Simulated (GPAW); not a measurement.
# Magnetic state of GdPd3 from several starts

Wanted: the moments of GdPd3 and the energy of each order that was tried.

Main program and level: GPAW 26.7.0; PBE with U = 6 eV on Gd f; plane waves with GPAW's PAW setups, scalar-relativistic.

This is a report of a sequence of runs, with most program output left out.

The database entry behind the starting cell differs from later determinations by our own check (about 0.3 % short), so it need not match the best structure at ambient conditions.

## (1) The starting structure

It takes space group Pm-3m (No. 221, cubic). Conventional cell: a = 4.080 Å, b = 4.080 Å, c = 4.080 Å, α = 90.00°, β = 90.00°, γ = 90.00°. Nearest to Gd lie 12 Pd at 2.88 Å. Pd has 4 Gd at 2.88 Å and 8 Pd at 2.88 Å nearest. Farther neighbours are not listed.

## (2) Run 1 (ferro +)

The parallel start comes first: it fits the smallest cell, keeps the most symmetry and shows whether parallel moments form. A Hubbard term is added for the open shell, at a value in common use.

The input, order1.py:

```python
import json
import numpy as np
from ase import Atoms
from ase.parallel import paropen, parprint
from gpaw import GPAW

atoms = Atoms(['Gd', 'Pd', 'Pd', 'Pd'],
    cell=[[4.08, 0.0, 0.0],
         [0.0, 4.08, 0.0],
         [0.0, 0.0, 4.08]],
    scaled_positions=[[0.0, 0.0, 0.0],
         [0.0, 0.5, 0.5],
         [0.5, 0.0, 0.5],
         [0.5, 0.5, 0.0]],
    pbc=True,
    magmoms=[7.0, 0.0, 0.0, 0.0])
atoms.calc = GPAW(mode={'name': 'pw', 'ecut': 700},
    xc='PBE',
    kpts={'size': (10, 10, 10), 'gamma': True},
    occupations={'name': 'fermi-dirac', 'width': 0.05},
    convergence={'density': 1e-05, 'energy': 1e-05},
    maxiter=200,
    setups={'Gd': ':f,6.0'},
    txt='order1.txt')
e = atoms.get_potential_energy(force_consistent=True)
res = {'free_energy': e, 'energy_sigma0': atoms.get_potential_energy(), 'fermi_energy': atoms.calc.get_fermi_level()}
res['moments'] = atoms.get_magnetic_moments().tolist()
res['total'] = atoms.get_magnetic_moment()
parprint('site moments (muB):', np.round(res['moments'], 3))
parprint(f"total moment: {res['total']:.3f} muB")
parprint(f'free energy: {e:.6f} eV')
atoms.calc.write('order1.gpw')
with paropen('results.json', 'w') as f:
    json.dump(res, f)
```

The run is started by

```
$ OMP_NUM_THREADS=1 mpirun -n 4 gpaw python order1.py > order1.log
```

It took 73 s on 4 MPI ranks of Arm Neoverse V2, shared host; peak memory 1.1 GiB.

Spin moment in the augmentation sphere by atom:

| atom | spin moment in the augmentation sphere (μB) |
| --- | --- |
| Gd1 | 6.95 |
| Pd2 | -0.02 |
| Pd3 | -0.02 |
| Pd4 | -0.02 |

Read from the output:

```
magnetization : 7.102 μB
final state   : ferromagnetic
```

After 14 cycles the largest moment stands at 6.95 μB.

## (3) Run 2 (antiferro q=(0,1/2,1/2) +-)

Reversing part of the moments tests the sign of the couplings between them.

The cell is doubled to 8 atoms to hold this order. Its mesh is chosen so that both cells sample the same points.

The input, order2.py:

```python
import json
import numpy as np
from ase import Atoms
from ase.parallel import paropen, parprint
from gpaw import GPAW

atoms = Atoms(['Gd', 'Gd', 'Pd', 'Pd', 'Pd', 'Pd', 'Pd', 'Pd'],
    cell=[[4.08, 0.0, 0.0],
         [0.0, 8.16, 0.0],
         [0.0, 4.08, 4.08]],
    scaled_positions=[[0.0, 0.0, 0.0],
         [0.0, 0.5, 0.0],
         [0.0, 0.0, 0.5],
         [0.0, 0.5, 0.5],
         [0.5, 0.75, 0.5],
         [0.5, 0.25, 0.5],
         [0.5, 0.25, 0.0],
         [0.5, 0.75, 0.0]],
    pbc=True,
    magmoms=[7.0, -7.0, 0.0, 0.0, 0.0, 0.0, 0.0, 0.0])
atoms.calc = GPAW(mode={'name': 'pw', 'ecut': 700},
    xc='PBE',
    kpts={'size': (10, 5, 10), 'gamma': True},
    occupations={'name': 'fermi-dirac', 'width': 0.05},
    convergence={'density': 1e-05, 'energy': 1e-05},
    maxiter=200,
    setups={'Gd': ':f,6.0'},
    txt='order2.txt')
e = atoms.get_potential_energy(force_consistent=True)
res = {'free_energy': e, 'energy_sigma0': atoms.get_potential_energy(), 'fermi_energy': atoms.calc.get_fermi_level()}
res['moments'] = atoms.get_magnetic_moments().tolist()
res['total'] = atoms.get_magnetic_moment()
parprint('site moments (muB):', np.round(res['moments'], 3))
parprint(f"total moment: {res['total']:.3f} muB")
parprint(f'free energy: {e:.6f} eV')
atoms.calc.write('order2.gpw')
with paropen('results.json', 'w') as f:
    json.dump(res, f)
```

The run is started by

```
$ OMP_NUM_THREADS=1 mpirun -n 4 gpaw python order2.py > order2.log
```

It took 18 min on 4 MPI ranks; peak memory 3.4 GiB.

Spin moment in the augmentation sphere by atom:

| atom | spin moment in the augmentation sphere (μB) |
| --- | --- |
| Gd1 | 6.95 |
| Gd2 | -6.95 |
| Pd3 | 0.00 |
| Pd4 | 0.00 |
| Pd5 | 0.00 |
| Pd6 | 0.00 |
| Pd7 | 0.00 |
| Pd8 | 0.00 |

Read from the output:

```yaml
magnetization: 0 μB
final_state: antiferromagnetic
```

It lies 2.12 meV a seeded atom over the first start, and its largest moment is 6.95 μB against 6.95 μB.

## (4) Start 3: no spin polarisation

This run holds no moments, which gives a state to set the others against.

The input, nospin.py:

```python
import json
import numpy as np
from ase import Atoms
from ase.parallel import paropen, parprint
from gpaw import GPAW

atoms = Atoms(['Gd', 'Pd', 'Pd', 'Pd'],
    cell=[[4.08, 0.0, 0.0],
         [0.0, 4.08, 0.0],
         [0.0, 0.0, 4.08]],
    scaled_positions=[[0.0, 0.0, 0.0],
         [0.0, 0.5, 0.5],
         [0.5, 0.0, 0.5],
         [0.5, 0.5, 0.0]],
    pbc=True)
atoms.calc = GPAW(mode={'name': 'pw', 'ecut': 700},
    xc='PBE',
    kpts={'size': (10, 10, 10), 'gamma': True},
    occupations={'name': 'fermi-dirac', 'width': 0.05},
    convergence={'density': 1e-05, 'energy': 1e-05},
    maxiter=200,
    setups={'Gd': ':f,6.0'},
    txt='nospin.txt')
e = atoms.get_potential_energy(force_consistent=True)
res = {'free_energy': e, 'energy_sigma0': atoms.get_potential_energy(), 'fermi_energy': atoms.calc.get_fermi_level()}
parprint(f'free energy: {e:.6f} eV')
atoms.calc.write('nospin.gpw')
with paropen('results.json', 'w') as f:
    json.dump(res, f)
```

The run is started by

```
$ OMP_NUM_THREADS=1 mpirun -n 4 gpaw python nospin.py > nospin.log
```

Elapsed: 46 s, on 4 MPI ranks; peak memory 0.99 GiB.

This step gave:

```
final state : non-magnetic (no spin polarisation)
```

It lies 12869 meV a seeded atom over the first start.

## (5) Energies of the orders

These are free energies at a smearing of 0.05 eV, so its entropy term is in the differences. They are divided by the number of seeded atoms, so that cells of unlike size compare. Wavevectors q in the names are fractions of the reciprocal vectors of the first run's cell.

Orders:

| start | final state | typed order kept | energy over the lowest (meV a seeded atom) | largest site moment (μB) | net moment (μB a primitive cell) | mesh matched | CPU time (s) |
| --- | --- | --- | --- | --- | --- | --- | --- |
| ferro + | ferromagnetic | yes | 0 | 6.953 | 7.102 | yes | 292.1 |
| antiferro q=(0,1/2,1/2) +- | antiferromagnetic | yes | 2.118 | 6.95 | 0 | yes | 4322 |
| no spin polarisation | non-magnetic | - | 12869 | 0 | 0 | yes | 184.2 |

## (6) What came out

```yaml
lowest_state_found: ferromagnetic (typed ferro +)
largest_site_moment: 6.95 μB
next_state: antiferromagnetic, 2.12 meV a seeded atom higher
run_without_spin_seeds_over_the_lowest: 12869 meV a seeded atom
```

In words: The lowest state found is ferromagnetic, reached from the start ferro +, with moments up to 6.95 μB. The two lowest states lie so close that the mesh, the functional or spin–orbit coupling could swap them. Under a U a spinless open shell is left with part-filled orbitals, which the U penalises, so its energy is no clean measure of what the moments gain. This is the lowest of 3 finished starts, no proof of the ground state. The f shell is half filled, so the spin-only picture is fair.

[Logs and program files are shortened in this print: banners, set-up blocks, solver, clock and traceback lines can be left out without a mark of their own.]

[Logs are printed without paths, hosts, clocks, repeated set-up lines and the standing remarks that a program may print on its own settings, such as how far it seeks lower states.]

[Hosts, paths, dates, database ids (printed as entryN), source tags and the programs' standing remarks are cut or masked in the printed files.]

[Where a cell is said to come from a database of computed structures, the database is the Materials Project.]
